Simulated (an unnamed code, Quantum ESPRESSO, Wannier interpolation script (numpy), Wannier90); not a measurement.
# MnPt3: Hall conductivities by two programs, part 2 of 2

The same cell of MnPt3 goes through two programs. Which numbers are robust?

unnamed code, and Quantum ESPRESSO with Wannier90; PBE, plane waves, spinors with spin–orbit coupling; Wannier interpolation.

So far. Step 4 (Berry-phase sums): On the meshes from coarse to fine the spin Hall component z:xy at 300 K reads 805, 814 and 811 (hbar/e) S/cm. The last step changes it by under 1 %, so at the Fermi energy the sum has settled for this model. Step 5 (SCF on spinors, Quantum ESPRESSO): The run ends ferromagnetic, in the typed pattern.

### 7. Overlaps, projections and spin matrices

Level of this step: PBE plane-wave DFT on spinors with spin-orbit coupling, PseudoDojo norm-conserving fully relativistic potentials; Wannier functions (Quantum ESPRESSO).

Overlaps between neighbouring points give spreads and the position operator; the spin matrices serve the spin current.

Input file pw2wan.in:

```
&inputpp
  outdir = './tmp', prefix = 'w', seedname = 'w'
  write_mmn = .true., write_amn = .true., write_spn = .true., spn_formatted = .true.
/
```

Run with:

```
$ OMP_NUM_THREADS=1 mpirun -n 8 pw2wannier90.x -in pw2wan.in > pw2wannier90.out
```

Log:

```text
[excerpt: banner, timings and solver notes left out]
[banner, memory and clock lines left out]
     Reading nscf_save data
     ./tmp/w.save/
     IMPORTANT: XC functional enforced from input :
     Exchange-correlation= PBE
                           (   1   4   3   4   0   0   0)
     Any further DFT definition will be discarded
     Please, verify this is what you really want
     Reading collected, re-writing distributed wavefunctions
      Spin CASE ( non-collinear )
  Wannier mode is: standalone
  -----------------
  *** Reading nnkp
  -----------------
[...]
0.000000    0.000000    0.000000  1  1  1    1.000000
[... cut ...]
  *** Compute  A projections
  Number of local k points =       64
  AMN calculated
  ---------------
  *** Compute  M
  ---------------
  Number of local k points =       64
  MMN calculated
  ------------------
  *** Compute  Spin
  ------------------
  Number of local k points =       64
  SPIN calculated
  *** Orbital terms are not computed
  *** SHC terms are not computed
  ----------------
  *** Write bands
  ----------------
  *** Plot info is not printed
  *** Parity info is not printed
  ------------
  *** Stop pp
  ------------
     Internal routines:
     Internal routines:
```

### 8. Subspace and localisation

Wannier90 first disentangles the subspace, then fixes the gauge.

Input file w.win:

```
num_wann = 72
num_bands = 146
exclude_bands = 1-32
dis_win_max = 64.55
dis_froz_max = 24.71
dis_num_iter = 200
dis_conv_tol = 1e-7
dis_mix_ratio = 0.8
num_iter = 200
conv_tol = 1e-6
conv_window = 4
num_print_cycles = 50
guiding_centres = true
spinors = true
spn_formatted = true
write_u_matrices = true
begin projections
f=0.000000,0.000000,0.000000:s;p;d
f=0.000000,0.500000,0.500000:s;p;d
f=0.500000,0.000000,0.500000:s;p;d
f=0.500000,0.500000,0.000000:s;p;d
end projections
begin unit_cell_cart
ang
 3.90000000 0.00000000 0.00000000
 0.00000000 3.90000000 0.00000000
 0.00000000 0.00000000 3.90000000
end unit_cell_cart
begin atoms_frac
Mn 0.00000000 0.00000000 0.00000000
Pt 0.00000000 0.50000000 0.50000000
Pt 0.50000000 0.00000000 0.50000000
Pt 0.50000000 0.50000000 0.00000000
end atoms_frac
mp_grid = 4 4 4
begin kpoints
 0.0000000000 0.0000000000 0.0000000000
 0.0000000000 0.0000000000 0.2500000000
 0.0000000000 0.0000000000 0.5000000000
 ... (the rest of the uniform mesh)
end kpoints
```

Run with:

```
$ OMP_NUM_THREADS=1 mpirun -n 8 wannier90.x w > wannier90.out
```

Log:

```text
[excerpt: banners, tables of k-points and intermediate centres left out]
                                    SYSTEM
                                    ------
                              Lattice Vectors (Ang)
                    a_1     3.900000   0.000000   0.000000
                    a_2     0.000000   3.900000   0.000000
                    a_3     0.000000   0.000000   3.900000
                   Unit Cell Volume:      59.31900  (Ang^3)
                        Reciprocal-Space Vectors (Ang^-1)
                    b_1     1.611073   0.000000   0.000000
[...]
 All done: wannier90 exiting
```

This step gave:

* gauge-invariant spread: 53.58 Å²
* diagonal spread: 0.001120 Å²
* off-diagonal spread: 12.99 Å²
* total spread: 66.57 Å²

Interpolated by postw90 (geninterp) along a path through the zone, the model misses the run's bands near the Fermi energy by 6.6 meV r.m.s. (37 meV at most).

### 9. Sums over the zone

The same sums are made on Wannier90's model.

A script takes Wannier90's subspace and gauge as they are, with no iterations of its own, and reads the exact spin matrices. Pairs of states closer than 0.02 eV are damped in the spin and orbital sums (the key broadening serves the optics alone). Meshes are rounded to multiples of the Wannier mesh, and the results are averaged over the point group, which imposes its zeros and equalities. The key l_leaves_out drops the listed p shells from the orbital operator. Vectors are given as (σ_yz, σ_zx, σ_xy). The axis is that of the majority spin, which the programs print as a positive magnetization (up less down electrons); the magnetic moment of electrons points against their spin, so papers that count along it give the other sign.

Input file berry.in:

```
seed = w
model = wannier90
reduce_mesh = true
fermi_energy = 21.71210
temperature = 300
threads = 8
electrons = 37
moments = 0.000 -0.000 3.774  -0.000 0.000 0.115  -0.000 0.000 0.115  -0.000 -0.000 0.113
meshes = 20 20 20  44 44 44  64 64 64
outer_window = 11.66 64.55
frozen_window = 11.66 24.71
l_leaves_out = 2 5 8 11  # p shells of the metals
broadening = 0.05
plane = -0.5 -0.5 -0.0  1 0 0  0 1 0
plane_points = 61
node_window = 0.2
node_mesh = 10
```

Run with:

```
$ python berry.py berry.in
```

Log:

```text
Wannier interpolation of Berry-phase quantities

 bands 146, functions 72, k-points 64 (4 4 4), neighbours 6
 states in the outer window: 134 to 145; frozen: 44 to 48
 subspace: Omega_I = 53.5756 A^2 [...]; least singular value of the projections 1.42e-01; [...]; share on the trial orbitals 0.9919
 total spread 66.5675 A^2
   n      centre (A)                     spread (A^2)
   1    0.1831    0.5851   -0.0539     0.9484
   2   -0.6449    0.0171    0.0096     0.9643
   3    0.0249    0.0214    0.6251     0.9474
   4   -0.0022    0.0001   -0.6521     0.9699
   5   -0.6345    0.0694   -0.0201     0.9868
   6    0.6455    0.0048    0.0061     0.9647
[...]
sums are averaged over 16 operations of the point group (8 with time reversal)
 Fermi level of the model for 37 electrons at 300 K: 21.6792 eV (-33 meV from the typed one)
 model ready after 30 s

 anomalous Hall conductivity at the Fermi level (S/cm)
   mesh            T = 0: yz          zx          xy    |  T: yz          zx          xy       seconds   points summed
   20   20   20          0.0         0.0     -1152.7  |         0.0         0.0     -1329.9      38.0      8000
   44   44   44          0.0         0.0     -1400.2  |         0.0         0.0     -1401.3      32.9      8064
   64   64   64          0.0         0.0     -1197.3  |         0.0         0.0     -1320.7      99.6     25920
 mesh 20 20 20: spin Hall z:xy x:yz y:zx     796.8    -184.5     313.5; orbital    1737.7    1435.0    1729.6; Nernst   0.000   0.000  -2.246
 mesh 44 44 44: spin Hall z:xy x:yz y:zx     807.6    -266.5     322.9; orbital    1767.8    1466.3    1726.4; Nernst   0.000   0.000  -1.567
 mesh 64 64 64: spin Hall z:xy x:yz y:zx     802.6    -253.5     330.9; orbital    1764.2    1457.0    1733.0; Nernst   0.000   0.000  -2.662
 largest part removed by the averaging on the shifted mesh 20 20 20 (noise of model and mesh): ahc 14, shc 59, ohc 59

 at the Fermi level, T = 300 K: states below 37.000, density of states 3.335 /eV a cell
 anomalous Nernst conductivity yz zx xy (A/(m K)):     0.000     0.000    -2.662
 plasma energies xx yy zz (eV):    5.102    5.102    5.177
 spin moment of the model (muB):    0.000    0.000    4.189
 orbital moment about the atoms (muB):   0.0000   0.0000   0.0446
 spin Hall conductivity ((hbar/e) S/cm); rows current, columns field
   x         0.0        0.0        0.0
             0.0        0.0     -253.5
             0.0     -330.9        0.0
   y         0.0        0.0      253.5
             0.0        0.0        0.0
           330.9        0.0        0.0
   z         0.0      802.6        0.0
          -802.6        0.0        0.0
             0.0        0.0        0.0
 orbital (atom-centred) Hall conductivity ((hbar/e) S/cm); rows current, columns field
   x         0.0        0.0        0.0
             0.0        0.0     1457.0
             0.0    -1733.0        0.0
   y         0.0        0.0    -1457.0
             0.0        0.0        0.0
          1733.0        0.0        0.0
   z         0.0     1764.2        0.0
         -1764.2        0.0        0.0
             0.0        0.0        0.0
[...]
curvature map on 61 x 61 points: largest |Omega| x y z (A^2)      105.3      104.3      445.7

 touching points of neighbouring bands within 0.2 eV: 34 found (53 s; the search isn't exhaustive)
    k (fractional)              lower band  E-EF (eV)  Chern number
   0.0285   0.0285   0.2214       35      -0.107       +1
  -0.0078  -0.0165  -0.0002       30       0.193 line or unresolved
   0.3015  -0.1585   0.0001       37       0.091 line or unresolved
   0.1721   0.3081   0.0003       37       0.022 line or unresolved
  -0.4991  -0.4996  -0.4642       38       0.048       -1
  -0.3590  -0.3576  -0.4840       37       0.042       +1
   0.4164  -0.4986  -0.4987       37       0.022 line or unresolved
  -0.4999   0.4164  -0.4971       37       0.024 line or unresolved
   0.0004  -0.0097  -0.1859       34      -0.018 line or unresolved
  -0.0737  -0.0668   0.0510       32      -0.027 line or unresolved
  -0.1188   0.0018  -0.0528       32      -0.080       +1
  -0.3572  -0.3560   0.4840       37       0.040       -1
   0.2055   0.0136   0.0000       36      -0.002 line or unresolved
   0.0223   0.2292  -0.0006       36      -0.100 line or unresolved
   0.3548   0.3532   0.4826       37       0.038       -1
  -0.3556   0.3555   0.4829       37       0.039       -1
   0.3541  -0.3552   0.4838       37       0.036       -1
   0.2021   0.0012   0.0491       35      -0.036       +1
  -0.0025   0.2019   0.0485       35      -0.036       +1
   0.4995   0.4992  -0.3985       37       0.088       -1
  -0.3546   0.3556  -0.4833       37       0.038       +1
   0.3581  -0.3587  -0.4840       37       0.040       +1
   0.3572   0.3557  -0.4837       37       0.040       +1
  -0.3834  -0.4996   0.3625       37       0.083       -1
  -0.4999  -0.3864   0.3685       37       0.086 line or unresolved
  -0.4998   0.4995  -0.4162       38       0.108       +1
  -0.2022  -0.0002   0.0484       35      -0.037       +1
   0.4997  -0.0994  -0.2016       38      -0.151       -1
   0.4996  -0.0996   0.2007       38      -0.148 line or unresolved
  -0.0997   0.4994  -0.2023       38      -0.152 line or unresolved
  -0.0024  -0.2029   0.0499       35      -0.039       +1
  -0.0998  -0.4991   0.2019       38      -0.151 line or unresolved
  -0.4989   0.0986   0.2014       38      -0.151 line or unresolved
   0.1000   0.4980   0.2020       38      -0.151 line or unresolved

 done after 294 s
```

Run time: 4.9 min. Hardware: 8 threads; peak memory 1 GiB.

Counting electrons on the dense mesh moves the Fermi energy by -33 meV from the typed one; the mesh and smearing of the self-consistent run and the miss of the model all enter. All sums of the script use the moved value.

The model follows the run's bands within 1.5 eV of the Fermi energy to 6.6 meV r.m.s. and 37 meV at worst, inside the 50 and 400 meV that were set as limits.

On the meshes from coarse to fine the Hall conductivity along the spin axis at 300 K reads -1330, -1401 and -1321 S/cm. The last step changes it by about 6 %.

On the meshes from coarse to fine the spin Hall component z:xy at 300 K reads 797, 808 and 803 (hbar/e) S/cm. The last step changes it by under 1 %, so at the Fermi energy the sum has settled for this model.

### 10. Side by side

Potentials: norm-conserving in the unnamed code, norm-conserving in Quantum ESPRESSO (the same PseudoDojo files). Cutoffs 1040 and 1115.7 eV, self-consistent meshes 6×6×6 and 6×6×6, smearing 0.05 and 0.05 eV.

| quantity | unnamed code | Quantum ESPRESSO |
| --- | --- | --- |
| Hall conductivity along the spin axis (S/cm) | -1374 | -1321 |
| spin Hall conductivity ((hbar/e) S/cm) | 811 | 803 |
| miss along the path near the Fermi energy, r.m.s. (eV) | 0.005189 | 0.0066 |

The runs together. The anomalous Hall conductivity by shift of the Fermi energy, zero at the neutral filling:

| shift of the Fermi energy (eV) | unnamed code (S/cm) | Quantum ESPRESSO (S/cm) |
| --- | --- | --- |
| -1.50 | 1279 | 1316 |
| -1.40 | 696 | 705 |
| -1.30 | 462 | 539 |
| -1.20 | 233 | 244 |
| -1.10 | -393 | -377 |
| -1.00 | -782 | -806 |
| -0.90 | -926 | -955 |
| -0.80 | -1045 | -1062 |
| -0.65 | -1008 | -923 |
| -0.55 | -1530 | -1563 |
| -0.45 | -2184 | -2231 |
| -0.35 | -2222 | -2250 |
| -0.25 | -2191 | -2194 |
| -0.15 | -2008 | -1980 |
| -0.05 | -1578 | -1522 |
| 0.00 | -1374 | -1321 |
| 0.05 | -1250 | -1146 |
| 0.15 | -761 | -850 |
| 0.25 | -788 | -826 |
| 0.35 | -748 | -754 |
| 0.45 | -519 | -519 |
| 0.55 | -336 | -361 |
| 0.65 | -267 | -286 |
| 0.80 | -343 | -358 |
| 0.90 | -363 | -372 |
| 1.00 | -310 | -313 |
| 1.10 | -275 | -275 |
| 1.20 | -233 | -237 |
| 1.30 | 97.8 | 21.8 |
| 1.40 | 86.3 | -56.7 |
| 1.50 | 182 | 134 |

### 11. By hand

The volume an atom is 14.83 Å³, and its cube root, d = 2.46 Å, serves as a length scale. One conductance quantum over that length gives (e²/h)/d = 3.874×10⁻⁵ S / 2.46×10⁻⁸ cm = 1575 S/cm. The computed -1321 S/cm is -0.84 of that. For a sample with a resistivity of 50 μΩ cm (σ = 2×10⁴ S/cm, a value assumed for the example) the Hall angle would be -1321/20000 = -6.6 %.

### 12. What came out

* Hall conductivity along the spin axis, the unnamed code: -1374 S/cm
* Hall conductivity along the spin axis, Quantum ESPRESSO: -1321 S/cm
* spin Hall conductivity, the unnamed code: 811 (hbar/e) S/cm
* spin Hall conductivity, Quantum ESPRESSO: 803 (hbar/e) S/cm

**Reading.** The Hall conductivities, -1374 and -1321, differ by 3.9 % of the larger, which lies inside the last mesh step of the sums (81), so no difference between the programs is shown. The spin Hall conductivities, 811 and 803, differ by 0.99 % of the larger. A shift of the Fermi energy by ±0.1 eV moves the largest component of the unnamed-code model between -1810 and -1023 S/cm, so doping, disorder or another functional can change it much. Leaving out the off-diagonal position elements (the tight-binding limit) moves the Hall vector by 0.18 %. Over the scan the two curves (xy) lie furthest apart at a shift of 1.40 eV (86.3 against -56.7), which is 6.3 % of the larger curve's peak. Both models are summed by one script on like meshes, so this tests the states and the Wannier functions, not the sum. The spin operators differ too: projected for the unnamed code, exact for Quantum ESPRESSO. postw90, at 0 K, on coarse meshes and at the typed Fermi energy (+33 meV from the one used above), gives a Hall vector of (-5, -11, -1202) S/cm on 16×16×16 and a spin Hall component z:xy of 982 on 16×16×16; sums at 0 K on such meshes scatter, so these are rough checks. The self-consistent runs give net moments of 4.13 and 4.13 μB a cell. In the results only the spin Hall component with the spin along the moments is given; where spin–orbit splittings are small, it also hangs on the damping of close pairs (0.02 eV here). Only the intrinsic part is computed; wherever there are carriers, scattering adds side-jump and skew parts of either sign. The typed magnetic state was kept; it was not shown to be the lowest, and a real sample may order otherwise.

[Logs and program files are shortened in this print: banners, set-up blocks, solver, clock and traceback lines can be left out without a mark of their own.]

[Logs are printed without paths, hosts, clocks, repeated set-up lines and the standing remarks that a program may print on its own settings, such as how far it seeks lower states.]

[Hosts, paths, dates, database ids (printed as entryN), source tags and the programs' standing remarks are cut or masked in the printed files.]

[Where a cell is said to come from a database of computed structures, the database is the Materials Project.]

[Lattice constants of own cells that a recipe calls measured were typed without a cited source.]

[This study's Quantum ESPRESSO runs used version 7.5.]
